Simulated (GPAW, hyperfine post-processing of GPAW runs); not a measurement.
# VOF2: isotropic lines and sites in a paramagnetic 17O spectrum

Calculated values: DFT, revPBE+U, plane-wave PAW, GPAW setups, collinear spin, scalar-relativistic (GPAW), contact and point-dipole shifts scaled to 320 K with Θ = 0 K (a pure Curie law); spin-only moments, above the ordering temperature.

```cif
data_structure
_symmetry_space_group_name_H-M 'P 1'
_symmetry_Int_Tables_number 1
_cell_length_a 6.1703
_cell_length_b 3.7319
_cell_length_c 5.3910
_cell_angle_alpha 110.250
_cell_angle_beta 105.951
_cell_angle_gamma 90.000
_cell_volume 111.35
loop_
_atom_site_label
_atom_site_type_symbol
_atom_site_fract_x
_atom_site_fract_y
_atom_site_fract_z
_atom_site_occupancy
V1 V 0.00000 0.03114 0.00000 1
V2 V 0.50000 0.03114 0.00000 1
F3 F 0.18809 0.84828 0.74202 1
F4 F 0.68809 0.84828 0.74202 1
F5 F 0.31191 0.10626 0.25798 1
F6 F 0.81191 0.10626 0.25798 1
O7 O 0.00000 0.48175 0.00000 1
O8 O 0.50000 0.48175 0.00000 1
```

17O MAS at 9.4 T (54.3 MHz), 60 kHz, 320 K; contact and dipolar shift alone, no orbital or quadrupolar part; lines under 1.5 % of the strongest are left out. NMR lines, with heights relative to the strongest:

```
position (ppm)  intensity
       -3067.2         10
       -1961.8        100
        -856.4        7.4
         249.0        2.0
```

**Question.** Which lines are isotropic ones rather than spinning sidebands, and which O atoms give them?

Sidebands are spaced by 1105 ppm (the spinning rate over the resonance of 54.3 MHz). An isotropic line need not be the tallest: it is the area-weighted centre of its own family of sidebands, and the one that stays put when the rate is changed. Isotropic shifts: -1962 ppm for atom 7 and the 1 atom equivalent to it (bonded to 2 V at 1.68 to 2.05 Å), reduced anisotropy 1218 ppm.

Measured cost: 2.9 min on 4 MPI ranks of Arm Neoverse N1, shared host (GPAW, SCF, revPBE+U, spin-polarised, VOF2, 8 atoms, k-mesh 3×6×6, cutoff 500 eV).

[Logs are printed without paths, hosts, clocks, repeated set-up lines and the standing remarks that a program may print on its own settings, such as how far it seeks lower states.]

[Hosts, paths, dates, database ids (printed as entryN), source tags and the programs' standing remarks are cut or masked in the printed files.]
